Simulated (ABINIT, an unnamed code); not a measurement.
## Rb3Sb (Fm-3m): one start, several treatments of the self-energy

Aim: compare treatments of exchange, screening and correlation for the gap of Rb3Sb (Fm-3m).

Method: LDA and many-body steps on it, plane waves, in ABINIT 10.8.3.

Report form: the programs' logs are mostly left out.

### 1. Set-up

It takes space group Fm-3m (No. 225, cubic). Conventional cell: a = 8.863 Å, b = 8.863 Å, c = 8.863 Å, α = 90.00°, β = 90.00°, γ = 90.00°. Rb has 8 Rb at 3.84 Å nearest. Nearest to Rb lie 4 Rb at 3.84 Å and 4 Sb at 3.84 Å. Sb has 8 Rb at 3.84 Å nearest. Farther neighbours are not listed.

The cell and positions are those that the Materials Project relaxed with its own functionals (PBE, PBE+U or r2SCAN), kept fixed. Spin-orbit coupling is left out unless a step names it.

### 2. Empty states on the mesh, 2×2×2 mesh, 333 bands

This step: ABINIT 10.8.3; DFT, LDA, plane waves, norm-conserving pseudopotentials.

The sums over transitions need many empty states on a uniform mesh; this step solves for them.

run.abi reads:

```
acell 3*1.0 Angstrom
rprim 
  0.000000000000 4.431586290100 4.431586290100
  4.431586290100 0.000000000000 4.431586290100
  4.431586290100 4.431586290100 0.000000000000
ntypat 2
znucl 37 51
natom 4
typat 1 1 1 2
xred 
  0.000000000000 0.000000000000 0.000000000000
  0.750000000000 0.750000000000 0.750000000000
  0.250000000000 0.250000000000 0.250000000000
  0.500000000000 0.500000000000 0.500000000000
pp_dirpath "pseudos"
pseudos "Rb.upf, Sb.upf"
ecut 36
ngkpt 2 2 2
nshiftk 1
shiftk 0 0 0
kptopt 1
chksymbreak 0
iscf -2
irdden 1
istwfk *1
nband 333
nbdbuf 30
tolwfr 1e-09
nstep 60
prtvol 0
indata_prefix "in"
outdata_prefix "out"
tmpdata_prefix "tmp"
```

Launch:

```sh
$ OMP_NUM_THREADS=1 mpirun -n 4 abinit run.abi > log
```

Elapsed: 5.5 min, on 4 MPI ranks of Arm Neoverse V1, shared host; peak memory 0.64 GiB.

Numbers from this step:

```
gap                                                           : 0.2740 eV
k of the valence top                                          : 0.5, 0.5, 0
k of the conduction bottom                                    : 0, 0, 0
least direct gap                                              : 0.4400 eV
k points computed                                             : 3
lowest point of the top converged band, above the valence top : 72.6555 eV
```

On this mesh the gap is 0.274 eV.

The density comes from a self-consistent run that is not shown.

### 3. Screening, 2×2×2 mesh, 136 bands, screening to 114.3 eV

The RPA dielectric matrix is built and inverted for each q.

This step: RPA screening on LDA, plane waves, norm-conserving pseudopotentials.

Edit run.abi of step 2 so:

```diff
@@ -22,10 +22,11 @@
 chksymbreak 0
-iscf -2
-irdden 1
 istwfk *1
-nband 333
-nbdbuf 30
-tolwfr 1e-09
-nstep 60
-prtvol 0
+occopt 1
+irdwfk 1
+optdriver 3
+nband 136
+ecuteps 4.2
+inclvkb 2
+awtr 1
+symchi 1
 indata_prefix "in"
```

The job ended after 31 s (4 MPI ranks; peak memory 1.6 GiB; 2 min of CPU time).

This step gave:

* ε∞ with local fields, on this mesh, along the program's q direction: 135.6
* the same without local fields: 160.7
* plasma frequency: 18.24 eV
* plane waves in the screening matrix: 531

Local fields lower ε∞ by 16 %. The value itself is an artefact of the mesh, where one narrow direct gap carries too much weight.

### 4. G0W0, Godby-Needs plasmon pole

The self-energy is evaluated for the states that the input lists, and the levels follow from it, in one-shot runs by the linearised quasiparticle equation.

This step: G0W0 on LDA, plane waves, norm-conserving pseudopotentials.

Edit run.abi of step 3 so:

```diff
@@ -25,8 +25,17 @@
 irdwfk 1
-optdriver 3
+optdriver 4
 nband 136
+gwcalctyp 0
+ecutsigx 36
+symsigma 1
+nkptgw 2
+kptgw 
+  0.5000000000 0.5000000000 0.0000000000
+  0.0000000000 0.0000000000 0.0000000000
+bdgw 
+  20 23
+  19 24
 ecuteps 4.2
-inclvkb 2
-awtr 1
-symchi 1
+irdscr 1
+ppmodel 1
 indata_prefix "in"
```

Run time: 21 s. Hardware: 4 MPI ranks; peak memory 1.6 GiB.

Numbers from this step:

```
G0W0 gap on the points computed              : 1.118 eV
starting gap on the mesh                     : 0.2740 eV
k of the valence top                         : 0.5, 0.5, 0
k of the conduction bottom                   : 0, 0, 0
Z at the valence top                         : 0.765
Z at the conduction bottom                   : 0.791
least direct G0W0 gap on the computed points : 1.252 eV
```

The gap on the mesh goes from 0.27 eV to 1.12 eV, a correction of +0.84 eV.

### 5. G0W0, Engel-Farid plasmon pole

Edit run.abi of step 4 so:

```diff
@@ -39,3 +39,3 @@
 irdscr 1
-ppmodel 1
+ppmodel 4
 indata_prefix "in"
```

Wall time 13 s (4 MPI ranks); peak memory 1.5 GiB.

Numbers from this step:

- G0W0 gap on the points computed: 1.123 eV
- starting gap on the mesh: 0.2740 eV
- k of the valence top: 0.5, 0.5, 0
- k of the conduction bottom: 0, 0, 0
- Z at the valence top: 0.759
- Z at the conduction bottom: 0.783
- least direct G0W0 gap on the computed points: 1.256 eV

Against G0W0 in ABINIT (2×2×2 mesh, 136 bands, screening to 114.3 eV, Godby-Needs plasmon pole), the gap moves by +0.005 eV.

### 6. G0W0, Hybertsen-Louie plasmon pole

Edit run.abi of step 5 so:

```diff
@@ -39,3 +39,3 @@
 irdscr 1
-ppmodel 4
+ppmodel 2
 indata_prefix "in"
```

Elapsed: 20 s, on 4 MPI ranks; peak memory 1.5 GiB.

This step gave:

- G0W0 gap on the points computed: 1.079 eV
- starting gap on the mesh: 0.2740 eV
- k of the valence top: 0.5, 0.5, 0
- k of the conduction bottom: 0, 0, 0
- least direct G0W0 gap on the computed points: 1.223 eV

Against G0W0 in ABINIT (2×2×2 mesh, 136 bands, screening to 114.3 eV, Godby-Needs plasmon pole), the gap moves by −0.039 eV.

### 7. One-shot COHSEX

This step: one-shot COHSEX on LDA, plane waves, norm-conserving pseudopotentials.

Edit run.abi of step 6 so:

```diff
@@ -27,3 +27,3 @@
 nband 136
-gwcalctyp 0
+gwcalctyp 7
 ecutsigx 36
@@ -39,3 +39,2 @@
 irdscr 1
-ppmodel 2
 indata_prefix "in"
```

The job ended after 5 s (4 MPI ranks; peak memory 0.59 GiB; 20 s of CPU time).

This step gave:

| Property | Result |
| --- | --- |
| quasiparticle gap on the points computed | 1.691 eV |
| starting gap on the mesh | 0.2740 eV |
| k of the valence top | 0.5, 0.5, 0 |
| k of the conduction bottom | 0, 0, 0 |
| least direct quasiparticle gap on the computed points | 1.805 eV |

Against G0W0 in ABINIT (2×2×2 mesh, 136 bands, screening to 114.3 eV, Godby-Needs plasmon pole), the gap moves by +0.573 eV.

### 8. One-shot Hartree-Fock

This step: one-shot Hartree-Fock on LDA, plane waves, norm-conserving pseudopotentials.

Edit run.abi of step 7 so:

```diff
@@ -26,4 +26,4 @@
 optdriver 4
-nband 136
-gwcalctyp 7
+nband 25
+gwcalctyp 5
 ecutsigx 36
@@ -37,4 +37,3 @@
   19 24
-ecuteps 4.2
-irdscr 1
+ixc_sigma 40
 indata_prefix "in"
```

The job ended after 5 s (4 MPI ranks; peak memory 0.69 GiB).

Numbers from this step:

```
quasiparticle gap on the points computed              : 6.058 eV
starting gap on the mesh                              : 0.2740 eV
k of the valence top                                  : 0.5, 0.5, 0
k of the conduction bottom                            : 0, 0, 0
least direct quasiparticle gap on the computed points : 6.138 eV
```

Against G0W0 in ABINIT (2×2×2 mesh, 136 bands, screening to 114.3 eV, Godby-Needs plasmon pole), the gap moves by +4.940 eV.

### 9. The runs together

Times are wall times on 4 MPI ranks of Arm Neoverse V1, shared host, good to a factor of about two. A run's time includes the screening step that it read.

| run | mesh | bands | screening cutoff (eV) | DFT gap (eV) | gap on the mesh (eV) | direct (eV) | ε∞ used | time |
| --- | --- | --- | --- | --- | --- | --- | --- | --- |
| G0W0, Godby-Needs plasmon pole | 2×2×2 | 136 | 114.3 | 0.274 | 1.118 | 1.252 | 135.56 | 51 s |
| G0W0, Engel-Farid plasmon pole | 2×2×2 | 136 | 114.3 | 0.274 | 1.123 | 1.256 | 135.56 | 44 s |
| G0W0, Hybertsen-Louie plasmon pole | 2×2×2 | 136 | 114.3 | 0.274 | 1.079 | 1.223 | 135.56 | 51 s |
| one-shot COHSEX | 2×2×2 | 136 | 114.3 | 0.274 | 1.691 | 1.805 | 135.56 | 36 s |
| one-shot Hartree-Fock | 2×2×2 | - | - | 0.274 | 6.058 | 6.138 | - | 5 s |

### 10. Summary of results

```yaml
g0w0_godby_needs_plasmon_pole: 1.118 eV
g0w0_engel_farid_plasmon_pole: 1.123 eV
g0w0_hybertsen_louie_plasmon_pole: 1.079 eV
one_shot_cohsex: 1.691 eV
one_shot_hartree_fock: 6.058 eV
known_limits: not at the basis limit; exchange with frozen shells missing; screening runs away on this mesh; no spin-orbit coupling; coarse k mesh
```

In words: G0W0, Engel-Farid plasmon pole: +0.005 eV against G0W0, Godby-Needs plasmon pole. G0W0, Hybertsen-Louie plasmon pole: −0.039 eV against G0W0, Godby-Needs plasmon pole. One-shot COHSEX: +0.573 eV against G0W0, Godby-Needs plasmon pole. One-shot Hartree-Fock: +4.940 eV against G0W0, Godby-Needs plasmon pole. Bare exchange alone opens the gap to 6.06 eV; against G0W0, correlation takes back 4.94 eV. Static COHSEX lies above G0W0: it lacks the factor Z and overstates the Coulomb hole of the filled states. Bands and cutoff are finite, so the gap is not at the basis limit. The miss can reach some tenths of an eV and take either sign; the mesh is an error of its own. In the G0W0 runs levels were corrected at 2 k points alone, so a gap called «on the mesh» is the least over those, and an edge elsewhere would be missed. The 2×2×2 mesh is coarse for this cell, which bears on the long-range parts of exchange and screening. The norm-conserving file of at least one element keeps a d shell over frozen s and p shells of the same row. Exchange with those shells is missing from the self-energy, an error of 0.3 to 0.9 eV in cases checked, whose sign depends on which edge lies on those atoms. For the LDA start: On this mesh the RPA ε∞ passes 90, more than nearly any semiconductor shows; a coarse mesh does this where one point with a narrow direct gap carries much weight. The screening is then too strong, and the G0W0 gap should not be taken as the material's. The many-body steps are scalar-relativistic: spin-orbit coupling is not in them.

[Paths, hosts, dates, memory and timing lines, banners, echoed tables and standing remarks are left out of the program output.]

[Logs are printed without paths, hosts, clocks, repeated set-up lines and the standing remarks that a program may print on its own settings, such as how far it seeks lower states.]

[Runs of the session that timed out or met a known fault of the program may be left out.]

[Hosts, paths, dates, database ids (printed as entryN), source tags and the programs' standing remarks are cut or masked in the printed files.]

[G0W0 gaps are taken among the corrected bands and points alone; a level outside them can change the order at an edge.]

[Where the unnamed code stands beside ABINIT at settings called matched, ABINIT's density can come from a denser mesh and the files from another edition; pairs whose starting gaps differed by over 0.03 eV were left out, so agreement reads better than it is.]
